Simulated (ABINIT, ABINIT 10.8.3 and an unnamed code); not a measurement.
# Do two plane-wave codes agree on Na3OBr (Pm-3m)?

At matched settings, how closely do two programs agree for Na3OBr (Pm-3m)?

Main program and level: ABINIT 10.8.3 and the unnamed code; PBEsol and many-body steps on it, plane waves.

### 1. The structure

Symmetry: Pm-3m, No. 221, cubic system. The conventional cell has a = 4.533 Å, b = 4.533 Å, c = 4.533 Å, α = 90.00°, β = 90.00°, γ = 90.00°. Nearest to Na lie 2 O at 2.27 Å and 4 Br at 3.21 Å and 8 Na at 3.21 Å. Nearest to Br lie 12 Na at 3.21 Å. Nearest to O lie 6 Na at 2.27 Å. Farther neighbours and most contacts between anions are not listed.

The cell and positions are those that the Materials Project relaxed with its own functionals (PBE, PBE+U or r2SCAN), kept fixed.

### 2. Empty states on the mesh, 2×2×2 mesh, 187 bands

This step: ABINIT 10.8.3; DFT, PBEsol, plane waves, norm-conserving pseudopotentials.

The sums over transitions need many empty states on a uniform mesh; this step solves for them.

The input, run.abi:

```
acell 3*1.0 Angstrom
rprim 
  4.533130000000 0.000000000000 0.000000000000
  0.000000000000 4.533130000000 0.000000000000
  0.000000000000 0.000000000000 4.533130000000
ntypat 3
znucl 11 35 8
natom 5
typat 1 1 1 2 3
xred 
  0.000000000000 0.500000000000 0.500000000000
  0.500000000000 0.000000000000 0.500000000000
  0.500000000000 0.500000000000 0.000000000000
  0.000000000000 0.000000000000 0.000000000000
  0.500000000000 0.500000000000 0.500000000000
pp_dirpath "pseudos"
pseudos "Na.upf, Br.upf, O.upf"
ecut 38
ngkpt 2 2 2
nshiftk 1
shiftk 0 0 0
kptopt 1
chksymbreak 0
iscf -2
irdden 1
istwfk *1
nband 187
nbdbuf 16
tolwfr 1e-09
nstep 60
prtvol 0
indata_prefix "in"
outdata_prefix "out"
tmpdata_prefix "tmp"
```

On the command line:

```bash
$ OMP_NUM_THREADS=1 mpirun -n 4 abinit run.abi > log
```

Numbers of over 12 decimals in the logs are rounded to 6 here.

Log:

```text
.Version 10.8.3 of ABINIT. v10.8.2 released Aug 2026.

 Symmetries : space group Pm -3 m (#221); Bravais cP (primitive cubic)
[... echo of the input left out ...]
== DATASET  1 ==================================================================
-   mpi_nproc: 4, omp_nthreads: 1 (-1 if OMP is not activated)

--- !DatasetInfo
iteration_state: {dtset: 1, }
dimensions: {natom: 5, nkpt: 4, mband: 187, nsppol: 1, nspinor: 1, nspden: 1, mpw: 7088, }
cutoff_energies: {ecut:  38.0, pawecutdg:  -1.0, }
[...]
2.72497    2.74790    2.74790    2.74790    2.76920    2.76920    2.76920    2.82376
   2.82376    2.82376    2.85584    2.85584    2.91065    2.91067    2.96552    2.96605
   2.96837    2.99037    3.00798
 prteigrs : prtvol=0 or 1, do not print more k-points.

== END DATASET(S) ==============================================================
================================================================================

 -outvars: echo values of variables after computation  --------
            nband         187
             nkpt           4
          spgroup         221
 [... the other variables as echoed above ...]

 Calculation completed.
```

Run time: 53 s. Hardware: 4 MPI ranks of Arm Neoverse V1, shared host; peak memory 0.42 GiB.

This step gave:

```yaml
gap: 1.960 eV
k_of_the_valence_top: 0, 0, 0
k_of_the_conduction_bottom: 0, 0, 0
least_direct_gap: 1.960 eV
k_points_computed: 4
lowest_point_of_the_top_converged_band_above_the_valence_top: 73.2231 eV
```

On this mesh the gap is 1.960 eV.

The density comes from a self-consistent run that is not shown.

### 3. Screening, 2×2×2 mesh, 81 bands, screening to 114.3 eV

The RPA dielectric matrix is built and inverted for each q.

This step: RPA screening on PBEsol, plane waves, norm-conserving pseudopotentials.

Edit run.abi of step 2 so:

```diff
@@ -23,10 +23,11 @@
 chksymbreak 0
-iscf -2
-irdden 1
 istwfk *1
-nband 187
-nbdbuf 16
-tolwfr 1e-09
-nstep 60
-prtvol 0
+occopt 1
+irdwfk 1
+optdriver 3
+nband 81
+ecuteps 4.2
+inclvkb 2
+awtr 1
+symchi 1
 indata_prefix "in"
```

Log:

```text
.Version 10.8.3 of ABINIT. v10.8.2 released Aug 2026.

 Symmetries : space group Pm -3 m (#221); Bravais cP (primitive cubic)
[... echo of the input left out ...]
== DATASET  1 ==================================================================
-   mpi_nproc: 4, omp_nthreads: 1 (-1 if OMP is not activated)

--- !DatasetInfo
iteration_state: {dtset: 1, }
dimensions: {natom: 5, nkpt: 4, mband: 81, nsppol: 1, nspinor: 1, nspden: 1, mpw: 7088, }
cutoff_energies: {ecut:  38.0, pawecutdg:  -1.0, }
electrons: {nelect:   4.00000000E+01, charge:   0.00000000E+00, occopt:   1.00000000E+00, tsmear:   1.00000000E-02, }

 SCREENING: Calculation of the susceptibility and dielectric matrices

 Based on a program developped by R.W. Godby, V. Olevano, G. Onida, and L. Reining.
 Incorporated in ABINIT by V. Olevano, G.-M. Rignanese, and M. Torrent.
.Using double precision arithmetic ; gwpc =  8

[... cell and pseudopotentials left out ...]
--------------------------------------------------------------------------------

 ==== K-mesh for the wavefunctions ====
 Number of points in the irreducible wedge :     4
[... list of points left out ...]
 Together with 48 symmetry operations and time-reversal symmetry
 yields     8 points in the full Brillouin Zone.

 ==== Q-mesh for the screening function ====
 Number of points in the irreducible wedge :     4
[... list of points left out ...]
 Together with 48 symmetry operations and time-reversal symmetry
 yields     8 points in the full Brillouin Zone.

 setmesh: FFT mesh size selected  =    32x   32x   32
          total number of points  =        32768

 vcoul_init : cutoff-mode = AUXILIARY_FUNCTION
 q-points for optical limit:   1
     1)      0.000010    0.000020    0.000030

- screening: taking advantage of time-reversal symmetry
- Maximum band index for partially occupied states nbvw = 20
- Remaining bands to be divided among processors   nbcw = 61
- Number of bands treated by each node ~15

 Number of electrons calculated from density =   40.0000; Expected =   40.0000
 average of density, n =  0.063631
 r_s =    1.5539
 omega_plasma =   24.3327 [eV]

 calculating chi0 at frequencies [eV] :
  1    0.000000E+00    0.000000E+00
  2    0.000000E+00    2.433268E+01

--------------------------------------------------------------------------------
  q-point number  1        q = ( 0.000000, 0.000000, 0.000000) [r.l.u.]
--------------------------------------------------------------------------------
[... chi0 elements left out ...]
 For q-point:  0.000010 0.000020 0.000030
  dielectric constant =   4.3663
  dielectric constant without local fields =   4.8423

  Average fulfillment of the sum rule on Im[epsilon] for q-point    1 :     35.52  [%]
[... wings left out ...]
  q-point number  2        q = ( 0.500000, 0.000000, 0.000000) [r.l.u.]
--------------------------------------------------------------------------------
[... chi0 elements left out ...]
  Average fulfillment of the sum rule on Im[epsilon] for q-point    2 :     41.52  [%]

 [... 2 further q-points ...]
```

Run time: 9.8 s. Hardware: 4 MPI ranks; peak memory 0.8 GiB.

This step gave:

| Item | Value |
| --- | --- |
| ε∞ with local fields, on this mesh, along the program's q direction | 4.366 |
| the same without local fields | 4.842 |
| plasma frequency | 24.33 eV |
| plane waves in the screening matrix | 251 |

Local fields lower ε∞ by 10 %. On a Γ-centred mesh this coarse the value itself is usually too large, while a short band sum pulls it down.

### 4. ABINIT, norm-conserving, Godby-Needs plasmon pole

The self-energy is evaluated for the states that the input lists, and the levels follow from it, in one-shot runs by the linearised quasiparticle equation.

This step: G0W0 on PBEsol, plane waves, norm-conserving pseudopotentials.

Edit run.abi of step 3 so:

```diff
@@ -26,8 +26,15 @@
 irdwfk 1
-optdriver 3
+optdriver 4
 nband 81
+gwcalctyp 0
+ecutsigx 38
+symsigma 1
+nkptgw 1
+kptgw 
+  0.0000000000 0.0000000000 0.0000000000
+bdgw 
+  18 23
 ecuteps 4.2
-inclvkb 2
-awtr 1
-symchi 1
+irdscr 1
+ppmodel 1
 indata_prefix "in"
```

Log:

```text
.Version 10.8.3 of ABINIT. v10.8.2 released Aug 2026.

 Symmetries : space group Pm -3 m (#221); Bravais cP (primitive cubic)
[... echo of the input left out ...]
== DATASET  1 ==================================================================
-   mpi_nproc: 4, omp_nthreads: 1 (-1 if OMP is not activated)

--- !DatasetInfo
iteration_state: {dtset: 1, }
dimensions: {natom: 5, nkpt: 4, mband: 81, nsppol: 1, nspinor: 1, nspden: 1, mpw: 7088, }
cutoff_energies: {ecut:  38.0, pawecutdg:  -1.0, }
electrons: {nelect:   4.00000000E+01, charge:   0.00000000E+00, occopt:   1.00000000E+00, tsmear:   1.00000000E-02, }

 SIGMA: Calculation of the GW corrections

 Based on a program developped by R.W. Godby, V. Olevano, G. Onida, and L. Reining.
 Incorporated in ABINIT by V. Olevano, G.-M. Rignanese, and M. Torrent.
.Using double precision arithmetic ; gwpc =  8

[... cell and pseudopotentials left out ...]
--------------------------------------------------------------------------------

 ==== K-mesh for the wavefunctions ====
 Number of points in the irreducible wedge :     4
[... list of points left out ...]
 Together with 48 symmetry operations and time-reversal symmetry
 yields     8 points in the full Brillouin Zone.

 ==== Q-mesh for screening function ====
 Number of points in the irreducible wedge :     4
[... list of points left out ...]
 Together with 48 symmetry operations and time-reversal symmetry
 yields     8 points in the full Brillouin Zone.

 vcoul_init : cutoff-mode = AUXILIARY_FUNCTION
 q-points for optical limit:   1
     1)      0.000010    0.000020    0.000030
 setmesh: FFT mesh size selected  =    48x   48x   48
          total number of points  =       110592

 Number of electrons calculated from density =   40.0000; Expected =   40.0000
 average of density, n =  0.063631
 r_s =    1.5539
 omega_plasma =   24.3327 [eV]

 === KS Band Gaps ===
  >>>> For spin  1
   Minimum direct gap =   1.9597 [eV], located at k-point      :   0.0000  0.0000  0.0000
   Fundamental gap    =   1.9597 [eV], Top of valence bands at :   0.0000  0.0000  0.0000
                                       Bottom of conduction at :   0.0000  0.0000  0.0000
 SIGMA fundamental parameters:
 PLASMON POLE MODEL  1
 number of plane-waves for SigmaX                 7075
 number of plane-waves for SigmaC and W            251
 number of plane-waves for wavefunctions          7075
 number of bands                                    81
 number of independent spin polarizations            1
 number of spinorial components                      1
 number of k-points in IBZ                           4
 number of q-points in IBZ                           4
 number of symmetry operations                      48
 number of k-points in BZ                            8
 number of q-points in BZ                            8
 number of frequencies for dSigma/dE                 9
 frequency step for dSigma/dE [eV]                0.25
 number of omega for Sigma on real axis              0
 max omega for Sigma on real axis  [eV]           0.00
 zcut for avoiding poles [eV]                     0.10

 EPSILON^-1 parameters (SCR file):
 dimension of the eps^-1 matrix on file            251
 dimension of the eps^-1 matrix used               251
 number of plane-waves for wavefunctions          7075
 number of bands                                    81
 number of q-points in IBZ                           4
 number of frequencies                               2
 number of real frequencies                          1
 number of imag frequencies                          1

 matrix elements of self-energy operator (all in [eV])

 Perturbative Calculation

--- !SelfEnergy_ee
iteration_state: {dtset: 1, }
kpoint     : [   0.000,    0.000,    0.000, ]
spin       : 1
KS_gap     :    1.960
QP_gap     :    3.260
Delta_QP_KS:    1.300
data: !SigmaeeData |
     Band     E0 <VxcDFT>   SigX SigC(E0)      Z dSigC/dE  Sig(E)    E-E0       E
       18   1.551 -17.848 -23.042   4.605   0.740  -0.351 -18.284  -0.436   1.115
       19   1.551 -17.848 -23.042   4.605   0.740  -0.351 -18.284  -0.436   1.115
       20   1.551 -17.848 -23.042   4.605   0.740  -0.351 -18.284  -0.436   1.115
       21   3.511  -8.394  -4.327  -3.029   0.833  -0.201  -7.530   0.864   4.375
       22   6.438  -7.179  -2.942  -3.235   0.836  -0.196  -6.341   0.838   7.276
       23   6.438  -7.179  -2.942  -3.235   0.836  -0.196  -6.341   0.838   7.276

== END DATASET(S) ==============================================================
================================================================================

 -outvars: echo values of variables after computation  --------
           etotal      0.0000000000E+00
            nband          81
             nkpt           4
          spgroup         221
 [... the other variables as echoed above ...]

 Calculation completed.
```

Elapsed: 4.9 s, on 4 MPI ranks; peak memory 0.8 GiB; 19 s of CPU time.

Numbers from this step:

- G0W0 gap on the points computed: 3.26 eV
- starting gap on the mesh: 1.960 eV
- k of the valence top: 0, 0, 0
- k of the conduction bottom: 0, 0, 0
- Z at the valence top: 0.74
- Z at the conduction bottom: 0.833
- least direct G0W0 gap on the computed points: 3.26 eV

The gap on the mesh goes from 1.96 eV to 3.26 eV, a correction of +1.30 eV.

### 5. Screening, 2×2×2 mesh, 81 bands, screening to 114.3 eV

This step: RPA screening on PBEsol, plane waves, norm-conserving pseudopotentials.

Edit run.abi of step 4 so:

```diff
@@ -26,15 +26,14 @@
 irdwfk 1
-optdriver 4
+optdriver 3
 nband 81
-gwcalctyp 0
-ecutsigx 38
-symsigma 1
-nkptgw 1
-kptgw 
-  0.0000000000 0.0000000000 0.0000000000
-bdgw 
-  18 23
 ecuteps 4.2
-irdscr 1
-ppmodel 1
+inclvkb 2
+awtr 1
+symchi 1
+gwcalctyp 2
+nfreqre 16
+freqremax 40 eV
+nfreqim 8
+spmeth 1
+nomegasf 120
 indata_prefix "in"
```

Log:

```text
.Version 10.8.3 of ABINIT. v10.8.2 released Aug 2026.

 Symmetries : space group Pm -3 m (#221); Bravais cP (primitive cubic)
[... echo of the input left out ...]
== DATASET  1 ==================================================================
-   mpi_nproc: 4, omp_nthreads: 1 (-1 if OMP is not activated)

--- !DatasetInfo
iteration_state: {dtset: 1, }
dimensions: {natom: 5, nkpt: 4, mband: 81, nsppol: 1, nspinor: 1, nspden: 1, mpw: 7088, }
cutoff_energies: {ecut:  38.0, pawecutdg:  -1.0, }
electrons: {nelect:   4.00000000E+01, charge:   0.00000000E+00, occopt:   1.00000000E+00, tsmear:   1.00000000E-02, }

 SCREENING: Calculation of the susceptibility and dielectric matrices

 Based on a program developped by R.W. Godby, V. Olevano, G. Onida, and L. Reining.
 Incorporated in ABINIT by V. Olevano, G.-M. Rignanese, and M. Torrent.
.Using double precision arithmetic ; gwpc =  8

[... cell and pseudopotentials left out ...]
--------------------------------------------------------------------------------

 ==== K-mesh for the wavefunctions ====
 Number of points in the irreducible wedge :     4
[... list of points left out ...]
 Together with 48 symmetry operations and time-reversal symmetry
 yields     8 points in the full Brillouin Zone.

 ==== Q-mesh for the screening function ====
 Number of points in the irreducible wedge :     4
[... list of points left out ...]
 Together with 48 symmetry operations and time-reversal symmetry
 yields     8 points in the full Brillouin Zone.

 setmesh: FFT mesh size selected  =    32x   32x   32
          total number of points  =        32768

 vcoul_init : cutoff-mode = AUXILIARY_FUNCTION
 q-points for optical limit:   1
     1)      0.000010    0.000020    0.000030

- screening: taking advantage of time-reversal symmetry
- Maximum band index for partially occupied states nbvw = 20
- Remaining bands to be divided among processors   nbcw = 61
- Number of bands treated by each node ~15

 Number of electrons calculated from density =   40.0000; Expected =   40.0000
 average of density, n =  0.063631
 r_s =    1.5539
 omega_plasma =   24.3327 [eV]

 calculating chi0 at frequencies [eV] :
  1    0.000000E+00    0.000000E+00
  2    2.666667E+00    0.000000E+00
  3    5.333333E+00    0.000000E+00
[...]
23    0.000000E+00    6.197111E+01
 24    0.000000E+00    8.725600E+01

--------------------------------------------------------------------------------
  q-point number  1        q = ( 0.000000, 0.000000, 0.000000) [r.l.u.]
--------------------------------------------------------------------------------
[... chi0 elements left out ...]
  [... further frequencies ...]

 No. of calculated frequencies >  15, stop printing
 For q-point:  0.000010 0.000020 0.000030
  dielectric constant =   4.4546
  dielectric constant without local fields =   4.9390

  Average fulfillment of the sum rule on Im[epsilon] for q-point    1 :     35.52  [%]
[... wings left out ...]
  q-point number  2        q = ( 0.500000, 0.000000, 0.000000) [r.l.u.]
--------------------------------------------------------------------------------
[... chi0 elements left out ...]
  [... further frequencies ...]

 No. of calculated frequencies >  15, stop printing
  Average fulfillment of the sum rule on Im[epsilon] for q-point    2 :     41.53  [%]

 [... 2 further q-points ...]
```

Elapsed: 13 s, on 4 MPI ranks; peak memory 1.2 GiB.

Numbers from this step:

```yaml
eps_infinity_with_local_fields_on_this_mesh_along_the_program_s_q_direction: 4.455
the_same_without_local_fields: 4.939
plasma_frequency: 24.33 eV
plane_waves_in_the_screening_matrix: 251
```

(Part 1 of 2 ends here.)

[Paths, hosts, dates, memory and timing lines, banners, echoed tables and standing remarks are left out of the program output.]

[Logs are printed without paths, hosts, clocks, repeated set-up lines and the standing remarks that a program may print on its own settings, such as how far it seeks lower states.]

[Runs of the session that timed out or met a known fault of the program may be left out.]

[Hosts, paths, dates, database ids (printed as entryN), source tags and the programs' standing remarks are cut or masked in the printed files.]

[G0W0 gaps are taken among the corrected bands and points alone; a level outside them can change the order at an edge.]

[Where the unnamed code stands beside ABINIT at settings called matched, ABINIT's density can come from a denser mesh and the files from another edition; pairs whose starting gaps differed by over 0.03 eV were left out, so agreement reads better than it is.]
